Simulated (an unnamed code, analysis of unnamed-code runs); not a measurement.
# C (Fd-3m): PbV (split vacancy), q = −1, part 2 of 2

Aim: the structure, spin and electronic states of PbV (split vacancy) in C (Fd-3m) with charge −1. The model is a cell of 64 host atoms with 2 C taken out and 1 Pb put in.

unnamed code; plane-wave PAW DFT, HSE06; relaxation and single points of a defect supercell at fixed charge in a uniform background.

So far. Step 2 (Relaxing the atoms, HSE06): Neighbours of the added atoms: Pb63: C59 2.12, C12 2.12, C22 2.12 Å.

In doubt: a hybrid run on one k-point (step 3), which bears on gaps, levels and energies.

### Step 3. Single point on the relaxed structure

Level of this step: plane-wave PAW DFT, HSE06; single point of a charged defect supercell on the structure relaxed with HSE06 (unnamed code).

This run also reports how far each state near the gap is spread, and the spin density at the nuclei.

qm1_M1.point/input.yaml reads:

```yaml
crystal:
  checkpoint: "../qm1_M1.relax_smeared.run"
  host: checkpoint
total_charge: -1
basis:
  ecutwfc: 420
  xc_grid: 2
hamiltonian:
  xc: hse06
kpoints:
  mp_grid: { grid: [1, 1, 1] }
magnetization:
  spin_polarized: true
  initial_magnetization: 1
  spin_locking: { lock_magnetization: hard }
scf:
  occupations: { method: fermi_dirac, width: 0.01 }
  max_iter: 80
output:
  forces: true
  eigenvalues: true
  charged_corrections:
    epsilon: 5.87
    static_epsilon: 5.87
    defect_position: [0.4375, 0.4375, 0.5625]
  eigenstates: { localisation: true }
  populations: true
  efg: {}
  write_density: true
  write_potential: true
  volumetric_format: npy
checkpoint:
  read: "../qm1_M1.relax_smeared.run"
  write: "../qm1_M1.point.run"
  compress: false
  write_wavefunctions: false
  write_every: 100000
```

Command:

```console
$ dft run input.yaml --threads 4 --pin off --max-ram 11304MiB --backend cpu --events-out ev --progress --plain --runs-dir out
```

Numbers of over 12 decimals in the logs are rounded to 6 here.

The log of the run:

```text
[...]
Warning: at least one further symmetry operation maps every atom of the structure, as the run holds it, onto an atom to within 2.18e-5 (fractional), and is not used: no operation is sought that the atoms, as the run holds them, miss by more than 2.00e-5, [...]
crystal.checkpoint: the structure is that of <dir>, a `relax` run, at its step 14: its result, under hse06 at a charge of -1 e; 63 atoms read, 0 with a starting moment; crystal.structure_sha256 for this input is
[...]
Pb: output.efg is read without spin–orbit coupling, which moves field gradients at and beside such atoms by some per cent and up to a factor of two; PAW files take it under magnetization.noncollinear and magnetization.spin_orbit
[...]
Crystal: 63 atoms, lattice volume = 359.062 Å³
Basis set: ecut = 420 eV, 7075 PW (Γ), exchange–correlation on 96×96×96 points (8 copies of the dense FFT grid, shifted against one another)
Bands: 195, of which v1, the nominal top of the filled ones, is band 132 counted from 1 (131 counted from 0)
Symmetry: 1 space group operations
[...]
k-points: 1
[...]
Stability of the state it starts from, as read at its close in the collinear treatment: not read, because the functional holds exact exchange (a hybrid, or Hartree-Fock), whose exchange loop this test does not read (fock_operator); its run was given moments
[...]
Frozen-core exchange: fock
[...]
SCF iter   2: F=-27429.617229 eV  HF=-27429.617229 eV  |F-HF|=3.64e-12  |Δ(HF+E_count)|=  3.64e-12  Δρ=9.72e-8 (↑4.27e-8 ↓9.72e-8)  dr2=2.24e-11  dr2_m=1.40e-11  M=1.000 μB ∫|m|=1.351 μB  ethr=1.89e-12 (applied; sched 1.00e-12)  ⟨swp⟩=2.0  Hψ=653  notcnv=0
SCF 1 converged in 2 iterations: F = -27429.617229 eV  dr2 = 2.24e-11
[...]
hybrid outer 1: dexx = +2.751e-11 eV, tail = 7.59e-11 eV
[...]
SCF iter   1: F=—  HF=-27429.617229 eV  |F-HF|=—  |Δ(HF+E_count)|=         —  Δρ=1.36e-7 (↑4.59e-8 ↓1.36e-7)  dr2=5.04e-11  dr2_m=2.43e-11  M=1.000 μB ∫|m|=1.351 μB  β_m=0.30  ethr=2.79e-12 (applied; sched 1.00e-12)  ⟨swp⟩=10.5  Hψ=959  notcnv=0
SCF iter   2: F=-27429.617229 eV  HF=-27429.617229 eV  |F-HF|=3.64e-12  |Δ(HF+E_count)|=    0.00e0  Δρ=1.11e-7 (↑5.12e-8 ↓1.11e-7)  dr2=1.62e-11  dr2_m=1.92e-11  M=1.000 μB ∫|m|=1.351 μB  ethr=1.89e-12 (applied; sched 1.00e-12)  ⟨swp⟩=2.0  Hψ=653  notcnv=0
SCF 2 converged in 2 iterations: F = -27429.617229 eV  dr2 = 1.62e-11
[...]
hybrid outer 2: dexx = +1.660e-11 eV, tail = 7.51e-11 eV, first dr2_mag = 2.43e-11 eV (risen), Δε = 8.00e-8 eV (about 1.76e-7 eV left of the loop's levels), ΔF = 8.66e-6 eV/Å (tail 1.95e-4)
SCF iter   1: F=—  HF=-27429.617229 eV  |F-HF|=—  |Δ(HF+E_count)|=         —  Δρ=1.31e-7 (↑5.91e-8 ↓1.31e-7)  dr2=2.41e-11  dr2_m=2.67e-11  M=1.000 μB ∫|m|=1.351 μB  β_m=0.30  ethr=2.68e-12 (applied; sched 1.00e-12)  ⟨swp⟩=10.5  Hψ=926  notcnv=0
SCF iter   2: F=-27429.617229 eV  HF=-27429.617229 eV  |F-HF|=3.64e-12  |Δ(HF+E_count)|=  7.28e-12  Δρ=1.03e-7 (↑5.61e-8 ↓1.03e-7)  dr2=9.46e-12  dr2_m=1.85e-11  M=1.000 μB ∫|m|=1.351 μB  ethr=1.89e-12 (applied; sched 1.00e-12)  ⟨swp⟩=2.0  Hψ=653  notcnv=0
SCF 3 converged in 2 iterations: F = -27429.617229 eV  dr2 = 9.46e-12
[...]
SCF iter   1: F=—  HF=-27429.617229 eV  |F-HF|=—  |Δ(HF+E_count)|=         —  Δρ=1.16e-7 (↑6.15e-8 ↓1.16e-7)  dr2=1.30e-11  dr2_m=2.33e-11  M=1.000 μB ∫|m|=1.351 μB  β_m=0.30  ethr=2.64e-12 (applied; sched 1.00e-12)  ⟨swp⟩=10.5  Hψ=912  notcnv=0
SCF iter   2: F=-27429.617229 eV  HF=-27429.617229 eV  |F-HF|=0.00e0  |Δ(HF+E_count)|=  7.28e-12  Δρ=8.98e-8 (↑5.37e-8 ↓8.98e-8)  dr2=5.87e-12  dr2_m=1.53e-11  M=1.000 μB ∫|m|=1.351 μB  ethr=1.89e-12 (applied; sched 1.00e-12)  ⟨swp⟩=2.0  Hψ=653  notcnv=0
SCF 4 converged in 2 iterations: F = -27429.617229 eV  dr2 = 5.87e-12
[...]
WARN: the filled states extend beyond the cell (their overlap across the Brillouin zone is 0.302, against 0 in a metal and nearly 1 for localised states). With one k-point a hybrid's gap, moments and forces can then be wrong. [...]
[...]
Magnetization: 1.0000 μB (132.0000 up, 131.0000 down)
Absolute magnetization: 1.3558 μB (∫|ρ↑−ρ↓|, with the PAW one-centre terms)
[...]
Per-site moments (μB) at R_I (Å): [(0.00097586, 0.630885), (0.000817022, 0.618214), (0.000818596, 0.618188), [... 60 left out ...]
Free energy (F): -27429.617229 eV
[...]
Internal energy: -27429.617229 eV  (E = F + TS)
E sigma→0 (E₀):  -27429.617229 eV
Fermi energy:    16.516627 (↑ 17.438433, ↓ 16.516627) eV
[...]
--- Forces (eV/Å), atoms counted from 1 ---
  atom   1  C     -0.00048067     0.00241686    -0.00094927
  atom   2  C     -0.00398260     0.00215669    -0.00281870
  [... 9 atoms left out ...]
  atom  12  C      0.00262361     0.00067686     0.00109253
  [... 9 atoms left out ...]
  atom  22  C     -0.00216069     0.00061976    -0.00104744
  [... 3 atoms left out ...]
  atom  26  C      0.00054526    -0.00153300    -0.00189088
  [... 10 atoms left out ...]
  atom  37  C      0.00034944     0.00075588     0.00047800
  [... 3 atoms left out ...]
  atom  41  C      0.00171916    -0.00104100    -0.00171793
  [... 1 atom left out ...]
  atom  43  C      0.00109208     0.00077917    -0.00119677
  atom  44  C      0.00059392     0.00008872    -0.00013385
  atom  45  C      0.00124200     0.00218890    -0.00115986
  [... 13 atoms left out ...]
  atom  59  C     -0.00127571    -0.00024203    -0.00161673
  [... 3 atoms left out ...]
  atom  63  Pb     0.00029838    -0.00021000    -0.00024882
  max |Σ_I F_I| component: 1.03e-7 eV/Å
--- PAW observables at the nuclei: V_zz in 10²¹ V/m², potentials from the cell's mean, atoms counted from 1 ---
  [... 22 lines on atoms farther from the defect left out ...]
  atom  12  C  V_zz =    -4.950272   η = 0.0167   by run symmetry: allowed
            electrostatic potential = -422.206950 V   contact ρ = 863.564063 e/Å³   contact ρ_s (e/Å³): all electrons -0.094276, valence -0.111146
  [... 18 lines on atoms farther from the defect left out ...]
  atom  22  C  V_zz =    -2.979885   η = 0.0183   by run symmetry: allowed
[...]
atom  26  C  V_zz =    -2.971509   η = 0.0179   by run symmetry: allowed
[...]
atom  37  C  V_zz =    -2.972061   η = 0.0180   by run symmetry: allowed
[...]
atom  41  C  V_zz =    -2.979754   η = 0.0184   by run symmetry: allowed
[...]
atom  43  C  V_zz =    -0.444881   η = 0.5334   by run symmetry: allowed
[...]
atom  44  C  V_zz =    -0.445908   η = 0.5309   by run symmetry: allowed
[...]
atom  45  C  V_zz =    -0.530625   η = 0.6908   by run symmetry: allowed
[...]
atom  59  C  V_zz =    -4.950372   η = 0.0166   by run symmetry: allowed
[...]
atom  63  Pb V_zz =   -24.393801   η = 0.6930   by run symmetry: allowed
[...]
--- Charged-cell corrections in eV (Makov–Payne, q = -1.000 e, ε = 5.870) ---
[...]
E_corr1          = +0.489627  (monopole, q²α_M/2εL)
[...]
--- Band table (eV) ---
[...]
--- Löwdin populations: 63 sites ---
  site symbol       q [e]    m [muB]
     0      C      3.9947     0.0012
     1      C      3.9925     0.0015
  [... 9 atoms left out ...]
    11      C      4.3323    -0.0246
  [... 9 atoms left out ...]
    21      C      4.2462     0.2300
  [... 3 atoms left out ...]
    25      C      4.2458     0.2311
  [... 10 atoms left out ...]
    36      C      4.2459     0.2310
  [... 3 atoms left out ...]
    40      C      4.2462     0.2301
  [... 1 atom left out ...]
    42      C      3.9948    -0.0021
    43      C      3.9947    -0.0020
    44      C      3.9968    -0.0076
  [... 13 atoms left out ...]
    58      C      4.3323    -0.0246
  [... 3 atoms left out ...]
    62     Pb     12.6624    -0.0397
  spilling = 0.004060 (of n_electrons = 263.000000)
```

Wall time 72 s (4 threads of Arm Neoverse V1, shared host); peak memory 1.1 GiB; 4.4 min of CPU time.

States next to the filling edge at the first k-point, on the run's own zero (eigenstates.tsv). The participation number counts the atoms that a state is spread over, of 63; bands count from 0.

```tsv
spin	band	energy (eV)	occupation	participation	largest share on	share
down	125	12.603	1.00	55.5	C8	0.03
down	126	12.685	1.00	55.4	C31	0.03
down	127	13.006	1.00	15.0	C12	0.15
down	128	13.135	1.00	59.9	C8	0.02
down	129	13.214	1.00	14.1	C26	0.12
down	130	16.174	1.00	11.3	C12	0.19
down	131	16.860	0.00	11.3	C26	0.14
down	132	18.940	0.00	52.5	C17	0.03
down	133	18.976	0.00	53.2	C13	0.03
down	134	19.065	0.00	47.4	C1	0.05
down	135	19.191	0.00	46.6	C1	0.04
up	126	12.545	1.00	51.3	C37	0.03
up	127	12.564	1.00	54.9	C8	0.03
up	128	12.855	1.00	12.2	C12	0.18
up	129	13.121	1.00	59.8	C8	0.02
up	130	15.543	1.00	12.8	C26	0.13
up	131	15.950	1.00	12.7	C12	0.17
up	132	18.928	0.00	51.9	C17	0.03
up	133	18.954	0.00	53.0	C5	0.03
up	134	19.055	0.00	47.5	C1	0.05
up	135	19.174	0.00	47.5	C1	0.03
up	136	19.187	0.00	51.2	C1	0.04
```

Under HSE06 at the zone centre alone, the highest filled state is spin down, spread over 11 of 63 atoms, and the lowest empty one, 0.69 eV above it, is spin down, spread over 11 of 63 atoms.

Löwdin populations of the atoms near the centre, and their excess over far atoms of the same element, which can also hold differences between inequivalent host sites (the log counts sites from 0):

```tsv
atom	distance from the centre (Å)	electrons	excess
Pb63	0.01	12.662	-
C59	2.11	4.332	0.338
C41	2.12	4.246	0.252
C37	2.12	4.246	0.252
C12	2.12	4.332	0.338
C26	2.12	4.246	0.252
C22	2.12	4.246	0.252
C43	2.68	3.995	0.000
```

The largest moments in the atoms' spheres: C26 0.11, C37 0.11, C41 0.11, C22 0.11, Pb63 0.04, C59 -0.01 μB.

Contact couplings A = (2/3) μ0 ge μB gN μN ρs / (2S h), for each element's most abundant magnetic isotope:

```tsv
atom	isotope	distance from the centre (Å)	contact spin density (e/Å³)	A (MHz)
Pb63	207Pb	0.01	-11.2	-1573.2
C26	13C	2.12	0.387	64.4
C37	13C	2.12	0.387	64.4
C41	13C	2.12	0.385	64.2
C22	13C	2.12	0.385	64.2
C12	13C	2.12	-0.0943	-15.7
C59	13C	2.11	-0.0943	-15.7
C39	13C	4.43	0.0693	11.5
C16	13C	4.43	0.0693	11.5
C32	13C	4.43	0.0691	11.5
```

Spin density in the ac plane at fractional y = 0.438, through the centre, with atoms of C and Pb within 0.45 Å of it.

Ten even steps from '_' (-0.01 e/Å³) to '@' (0.12 e/Å³), each cell a mean:
```
::::..__________________________________
....__________________..________________
________________________________________
________..----..________________________
________==@@**::______________..________
______..++@@++..________________________
______..::--..__....____________________
________....__--++--____________________
______________::++**::__________________
______________..--++--____..____________
__________________..__..==--..__________
____________________..++@@++..__________
____..______________..**@@==____________
____________________..::--..____________
________________________________________
____________..________________..::..____
______________________________..::::____
______________________________......____
________________________________________
......__________________________________
```
Columns run along a (7.1 Å), rows up along c (7.1 Å). Atoms in or near the plane, at fractional coordinates: C at (0.37, 0.12), C at (0.13, 0.87), C at (0.00, 0.00), C at (0.00, 0.50), C at (0.88, 0.12), C at (0.88, 0.62), C at (0.50, 0.00), C at (0.75, 0.25), Pb at (0.44, 0.56).

Valence density in the ac plane at fractional y = 0.438, through the centre, with atoms of C and Pb within 0.45 Å of it. It is the smooth field of the valence electrons, not physical close to the nuclei.

Ten steps, logarithmic in the rise over the least value, from '_' (0.15 × 1e0 e/Å³) to '@' (8.76 × 1e0 e/Å³), each cell a mean:
```
****++==::____::--++****++==::..__::--++
++****++==::____::--++++++++==::..__::--
--++****++--..____..--==++**++==::..__::
::==++****==--..____..--==++**++==::____
..::--++++++==::......::--==++++++==::__
____..--======------::....--==++**++==::
::____..::--==++****++--....--++++**++==
--::____..::==##@@@@##==::__..--++++**++
++--::____::++%%@@@@%%++::____::--++****
**++--..__::==##@@@@##==::..____::--++**
****++--::..--++****++==----..____::--++
++**++==--::..::------======--::____::--
==++++++++--::......::==++++++==::..__::
::==++**++==--..____..--==****++==::____
..::==++**++==--..____..--++****++--::__
____::==++**++++--::____::==++****++==::
::__..::==++****++==::____::--++****++==
--::....::==++++**++--::..__::--++++**++
++==::____::==++****++==::____::==++****
**++--::____::--++****++==::..__::--++**
```
Columns run along a (7.1 Å), rows up along c (7.1 Å). Atoms in or near the plane, at fractional coordinates: C at (0.37, 0.12), C at (0.13, 0.87), C at (0.00, 0.00), C at (0.00, 0.50), C at (0.88, 0.12), C at (0.88, 0.62), C at (0.50, 0.00), C at (0.75, 0.25), Pb at (0.44, 0.56).

Electrostatic potential energy in the ac plane at fractional y = 0.438, through the centre, with atoms of C and Pb within 0.45 Å of it. With pseudopotentials it is smooth inside the atoms' cores, unlike the true potential.

Values in eV, 11 rows by 16 columns, each cell a mean:
```
 -7  -4  -5   8  14  14  12  -1  -7  -3  -6   7  14  14  11  -1
  9 -11 -20  -1   9  14  15  14  11  -5 -15  -1   5  11  14  14
 14  11   7  -2   0  11  12  12  12  11   8  -8 -20   1  11  14
 13  15  14  12  10   0 -16 -19  -9   8  12   8   2  -7 -12   5
  0  10  14  15   8 -20 -16  -9 -24  -3  13  15  11  -4 -12  -3
-20   2  10  13  10  -9 -22 -21 -17   5  13  14  15  13   8 -13
  4 -10 -13   6  12  11   6   5  10   7   0   7  13  14  13   9
 11   0  -4  -4  -4   9  14  15  14   9   0  -8 -10   6  14  14
 14  14   9 -10 -14   1   4  11  15  14  10  -9 -16  -1   4  11
 10  13  14  12   7 -12 -21   1  10  13  14  12   8 -11 -20   1
-16   5  13  14  13   7   2 -11 -17   4  13  14  13   7   2 -11
```
Columns run along a (7.1 Å; values clipped at the 3rd and 97th percentile), rows up along c (7.1 Å). Atoms in or near the plane, at fractional coordinates: C at (0.37, 0.12), C at (0.13, 0.87), C at (0.00, 0.00), C at (0.00, 0.50), C at (0.88, 0.12), C at (0.88, 0.62), C at (0.50, 0.00), C at (0.75, 0.25), Pb at (0.44, 0.56).

From the caveats of place-levels on the HSE06 run of this state at the zone centre alone, each cut to its opening words:

- charge −1 (1 μB): how wide its charge is, is not read beside other atoms or cores, and a band state would take no correction
- charge −1 (1 μB): its only k-point is the zone centre, where a defect's energies can be off by tenths of an eV or more
- charge −1 (1 μB): flagged: gap may close across zone
- charge −1 (1 μB): flagged: stability check not made

### Step 4. Outcome

```
charge                                                                 : −1
total moment                                                           : 1.00 μB, locked in the input
energy gained in the first finished relaxation of this state as set up : 9.33 eV, from the start as set up
largest displacement from the places given at the start                : 0.21 Å
atoms nearest to the centre                                            : Pb 0.01, C 2.11, C 2.12, C 2.12, C 2.12, C 2.12, C 2.12 Å
highest filled state at the first k-point                              : spin down, spread over 11 of 63 atoms
lowest empty state at the first k-point                                : 0.69 eV above it, spin down, spread over 11 of 63 atoms
largest contact hyperfine coupling                                     : -1573 MHz (207Pb, Pb63)
```

In words: At charge −1 the cell relaxes by 9.33 eV from its start (a figure that depends in part on that start) in its first finished relaxation; after the last one (HSE06) atoms stand up to 0.21 Å from the places given at the start; at the first k-point the highest filled state is spread over 11 of 63 atoms and the lowest empty one lies 0.69 eV above it. place-levels (HSE06) holds charge −1 at 1 μB. The energy fell by 9.325 eV from the randomly displaced start; against the sites as typed, C37 ends farthest off, by 0.21 Å, once the mean shift is taken out. What this leaves open: sampling at the zone centre alone can move energies of charged and open-shell states by tenths of an eV or more in cells of this size; the images are only 7.1 Å apart; spin–orbit coupling, which can matter with heavy atoms, is left out.

[Logs are printed without paths, hosts, clocks, repeated set-up lines and the standing remarks that a program may print on its own settings, such as how far it seeks lower states.]

[Hosts, paths, dates, database ids (printed as entryN), source tags and the programs' standing remarks are cut or masked in the printed files.]

[A defect's name tells the site on which it was built; relaxed atoms can leave that site.]

[For some hosts the program warned that the k-mesh of the response run may be too coarse for force constants and the static dielectric constant; such warnings are not shown here.]
